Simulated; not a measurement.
# Ti3Sn: which magnetic order is lowest, part 2 of 2

Wanted: the moments of Ti3Sn and the energy of each order that was tried.

Plane-wave spin-polarised DFT; first run at PBEsol; each input names its own settings.

So far. Step 3 (Order 2, typed as antiferro q=(0,0,1/2) +−−+−+): The run ends non-magnetic by the rule used here (no moment over 0.15 μB; the largest is 0.000), 3.37 meV an atom above the first run in free energy. Step 4 (Run 3 (antiferro q=(0,1/2,1/2) +−+−+−)): The run ends non-magnetic by the rule used here (no moment over 0.15 μB; the largest is 0.000), 3.37 meV an atom above the first run in free energy.

## 5. Order 4, typed as antiferro q=(0,0,1/2) +−+−+−

Level of this step: PBEsol; plane-wave spin-polarised DFT, collinear, default PAW files, self-consistent single point.

This order needs a doubled cell of 8 atoms.

input.yaml reads:

```yaml
crystal:
  lattice:
    - [0.0, 3.3052, 3.3052]
    - [3.3052, 0.0, 3.3052]
    - [6.6104, 6.6104, 0.0]
  atoms:
    - { symbol: Ti, position: [0.75, 0.75, 0.375], spin: 1.0 }
    - { symbol: Ti, position: [0.75, 0.75, 0.875], spin: -1.0 }
    - { symbol: Ti, position: [0.25, 0.25, 0.125], spin: 1.0 }
    - { symbol: Ti, position: [0.25, 0.25, 0.625], spin: -1.0 }
    - { symbol: Ti, position: [0.0, 0.0, 0.0], spin: 1.0 }
    - { symbol: Ti, position: [0.0, 0.0, 0.5], spin: -1.0 }
    - { symbol: Sn, position: [0.5, 0.5, 0.25] }
    - { symbol: Sn, position: [0.5, 0.5, 0.75] }
magnetization:
  spin_polarized: true
kpoints:
  mp_grid: { grid: [12, 12, 6] }
hamiltonian:
  xc: pbesol
scf:
  occupations: { method: fermi_dirac, width: 0.1 }
  lower_state_search: "off"
checkpoint:
  write: ground.run
  compress: false
  write_wavefunctions: false
  write_every: 100000
```

Command:

```
> dft run input.yaml --threads 2 --pin off --max-ram 5120MiB --backend cpu --events-out ev --progress --plain --runs-dir out
```

Numbers of over 12 decimals in the logs are rounded to 6 here.

The log of the run:

```text
[...]
Crystal: 8 atoms, lattice volume = 144.429 Å³
Basis set: ecut = 420 eV, 2815 PW (Γ)
Bands: 64, of which v1, the nominal top of the filled ones, is band 50 counted from 1 (49 counted from 0)
Symmetry: 6 space group operations
[...]
k-points: 98 of 864 (time reversal used)
[...]
Starting moments: Σ|m| = 6 μB on 6 of 8 sites
[...]
Free energy (F): -26744.858439 eV
[...]
Internal energy: -26744.410238 eV  (E = F + TS)
E sigma→0 (E₀):  -26744.634338 eV
Entropy (-TS):   -0.448201 eV (-56.025 meV/atom)
Fermi energy:    13.788773 eV
[...]
[key lines of the parts left out:]
SCF converged after 28 iterations
Magnetization: 0.0000 μB (50.0000 up, 50.0000 down)
```

The job ended after 2.5 min (2 threads of Arm Neoverse V1, shared host; peak memory 1.1 GiB).

The run ends non-magnetic by the rule used here (no moment over 0.15 μB; the largest is 0.000), 3.37 meV an atom above the first run in free energy.

## 6. Order 5, typed as ferri ++−

input.yaml, the sections that differ from step 5:

```yaml
crystal:
  lattice:
    - [0.0, 3.3052, 3.3052]
    - [3.3052, 0.0, 3.3052]
    - [3.3052, 3.3052, 0.0]
  atoms:
    - { symbol: Ti, position: [0.75, 0.75, 0.75], spin: 1.0 }
    - { symbol: Ti, position: [0.25, 0.25, 0.25], spin: 1.0 }
    - { symbol: Ti, position: [0.0, 0.0, 0.0], spin: -1.0 }
    - { symbol: Sn, position: [0.5, 0.5, 0.5] }
kpoints:
  mp_grid: { grid: [12, 12, 12] }
# magnetization, hamiltonian, scf, checkpoint: as in step 5
```

The log of the run:

```text
[...]
Crystal: 4 atoms, lattice volume = 72.214 Å³
Basis set: ecut = 420 eV, 1411 PW (Γ)
Bands: 32, of which v1, the nominal top of the filled ones, is band 25 counted from 1 (24 counted from 0)
Symmetry: 48 space group operations
[...]
k-points: 72 of 1728
[...]
Starting moments: Σ|m| = 3 μB on 3 of 4 sites
[...]
Absolute magnetization: 1.3211 μB (∫|ρ↑−ρ↓|, with the PAW one-centre terms)
[...]
Per-site moments (μB) at R_I (Å): [(-0.156279, 1.180735), (-0.156279, 1.180735), (-0.668195, 1.180735), (0.018513, 1.180735)]
Free energy (F): -13372.442709 eV
[...]
Internal energy: -13372.273535 eV  (E = F + TS)
E sigma→0 (E₀):  -13372.358122 eV
Entropy (-TS):   -0.169174 eV (-42.294 meV/atom)
Fermi energy:    13.824614 eV
[...]
[key lines of the parts left out:]
SCF converged after 22 iterations
Magnetization: -1.2451 μB (24.3774 up, 25.6226 down)
```

Run time: 25 s. Hardware: 2 threads; peak memory 0.51 GiB; 49 s of CPU time.

The run ends ferromagnetic, with moments up to 0.668 μB; some typed moments turned over.

## 7. Order 6, typed as antiferro q=(0,0,1/2) +−−++−

This order needs a doubled cell of 8 atoms.

input.yaml, the sections that differ from step 6:

```yaml
crystal:
  lattice:
    - [0.0, 3.3052, 3.3052]
    - [3.3052, 0.0, 3.3052]
    - [6.6104, 6.6104, 0.0]
  atoms:
    - { symbol: Ti, position: [0.75, 0.75, 0.375], spin: 1.0 }
    - { symbol: Ti, position: [0.75, 0.75, 0.875], spin: -1.0 }
    - { symbol: Ti, position: [0.25, 0.25, 0.125], spin: -1.0 }
    - { symbol: Ti, position: [0.25, 0.25, 0.625], spin: 1.0 }
    - { symbol: Ti, position: [0.0, 0.0, 0.0], spin: 1.0 }
    - { symbol: Ti, position: [0.0, 0.0, 0.5], spin: -1.0 }
    - { symbol: Sn, position: [0.5, 0.5, 0.25] }
    - { symbol: Sn, position: [0.5, 0.5, 0.75] }
kpoints:
  mp_grid: { grid: [12, 12, 6] }
# magnetization, hamiltonian, scf, checkpoint: as in step 6
```

The log of the run:

```text
[...]
Crystal: 8 atoms, lattice volume = 144.429 Å³
Basis set: ecut = 420 eV, 2815 PW (Γ)
Bands: 64, of which v1, the nominal top of the filled ones, is band 50 counted from 1 (49 counted from 0)
Symmetry: 12 space group operations
[...]
k-points: 98 of 864
[...]
Starting moments: Σ|m| = 6 μB on 6 of 8 sites
[...]
Per-site moments (μB) at R_I (Å): [(4.774158152095606e-6, 1.180735), (-4.774158152095605e-6, 1.180735), (-4.774158152095606e-6, 1.180735), (4.774158152095604e-6, 1.180735), (-0.000103237, 1.180735), (0.000103237, 1.180735), (0, 1.180735), (0, 1.180735)]
Free energy (F): -26744.858439 eV
[...]
Internal energy: -26744.410236 eV  (E = F + TS)
E sigma→0 (E₀):  -26744.634337 eV
Entropy (-TS):   -0.448203 eV (-56.025 meV/atom)
Fermi energy:    13.788778 eV
[...]
[key lines of the parts left out:]
SCF converged after 23 iterations
Magnetization: 0.0000 μB (50.0000 up, 50.0000 down)
```

Wall time 82 s (2 threads); peak memory 1.2 GiB; 2.7 min of CPU time.

The run ends non-magnetic by the rule used here (no moment over 0.15 μB; the largest is 0.000), 3.37 meV an atom above the first run in free energy.

## 8. Ranking

Lowest of the starts tried; no proof of the ground state; «order kept» is no where a typed moment turned over or fell under 0.15 μB. Ranking, by row:

```csv
typed order,final state,order kept,energy over the lowest (meV an atom),energy (meV a magnetic atom),largest moment (μB),net moment (μB a cell),atoms
ferro +++,ferromagnetic,yes,0,0,0.668,1.245,4
ferri ++-,ferromagnetic,no,0,0,0.668,-1.245,4
"antiferro q=(0,1/2,1/2) +-+-+-",non-magnetic,no,3.372,4.497,0,0,8
"antiferro q=(0,0,1/2) +-+-+-",non-magnetic,no,3.373,4.497,0,0,8
"antiferro q=(0,0,1/2) +--+-+",non-magnetic,no,3.373,4.497,0,0,8
"antiferro q=(0,0,1/2) +--++-",non-magnetic,no,3.373,4.497,0,0,8
```

## 9. What came out

* lowest state found: ferromagnetic (typed ferro +++)
* largest site moment in that state: 0.668 μB
* net moment a cell in that state: 1.25 μB
* next state: non-magnetic, 4.50 meV a magnetic atom higher

**Reading.** Of the runs that finished, the ferromagnetic state from the start «ferro +++» lies lowest, with moments up to 0.668 μB, 4.5 meV a magnetic atom below the next, a non-magnetic state. That difference is the free energy gained by forming the moments at this smearing; at zero width it is larger. 5 of 6 starts lost or turned typed moments, so their energies belong to the state reached, not the one typed. These are free energies at a smearing of 0.1 eV; extrapolated to zero width the step to the next state is 13.7 meV a magnetic atom.

Caveats: Only free energies at a smearing of 0.1 eV are compared; with states at the Fermi level the differences shift at zero width. Only 2 distinct end states were reached, which is no proof of the ground state: further patterns and wavevectors are not in the ranking. The cell is a computed entry of a database, at its computed volume; whether it is the phase that this substance takes at low temperature was not checked, so the results belong to this structure alone. The program's own search for lower states was off in the run that this rests on.

[Logs and program files are shortened in this print: banners, set-up blocks, solver, clock and traceback lines can be left out without a mark of their own.]

[Logs are printed without paths, hosts, clocks, repeated set-up lines and the standing remarks that a program may print on its own settings, such as how far it seeks lower states.]

[Hosts, paths, dates, database ids (printed as entryN), source tags and the programs' standing remarks are cut or masked in the printed files.]

[Where a cell is said to come from a database of computed structures, the database is the Materials Project.]
